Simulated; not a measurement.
The system is BaO (P6_3/mmc), space group P6_3/mmc.

Symmetry: P6_3/mmc, No. 194, hexagonal system. The conventional cell has a = 3.703 Å, b = 3.703 Å, c = 6.472 Å, α = 90.00°, β = 90.00°, γ = 120.00°. Nearest to Ba lie 6 O at 2.68 Å. Nearest to O lie 6 Ba at 2.68 Å. Farther neighbours and most contacts between anions are not listed.

```
Ba O
1.0
     3.70321    0.00000    0.00000
    -1.85161    3.20707    0.00000
     0.00000    0.00000    6.47209
Ba O
2 2
Direct
  0.33333 0.66667 0.25000
  0.66667 0.33333 0.75000
  0.00000 0.00000 0.50000
  0.00000 0.00000 0.00000
```

Method: DFT LDA, scalar-relativistic, plane waves, PAW. Run with cutoff 420 eV, 9×9×4 k-mesh, fixed occupations. Spin-orbit coupling is left out, which can matter for the heavy elements here.

Give the static dielectric tensor (ions relaxed, fixed cell) at this level of theory.

With one main axis (hexagonal system), two principal values must be equal and the third, along that axis, is free. Polar modes add to the electronic screening, so the static value lies above ε∞ (4.72 on average), here by 19.05. The principal values of the static dielectric tensor (ions relaxed, fixed cell) are 15.58, 15.58 and 40.15.

Static dielectric tensor (ions relaxed, fixed cell):

```
15.58  0.00  0.00
 0.00 15.58  0.00
 0.00  0.00 40.15
```

Cost of the run (DFPT phonons and Raman tensors, LDA, BaO, 4 atoms, k-mesh 9×9×4, cutoff 420 eV): 9.3 min of wall time on 4 threads of Arm Neoverse N1, shared host.

[Logs are printed without paths, hosts, clocks, repeated set-up lines and the standing remarks that a program may print on its own settings, such as how far it seeks lower states.]

[Hosts, paths, dates, database ids (printed as entryN), source tags and the programs' standing remarks are cut or masked in the printed files.]
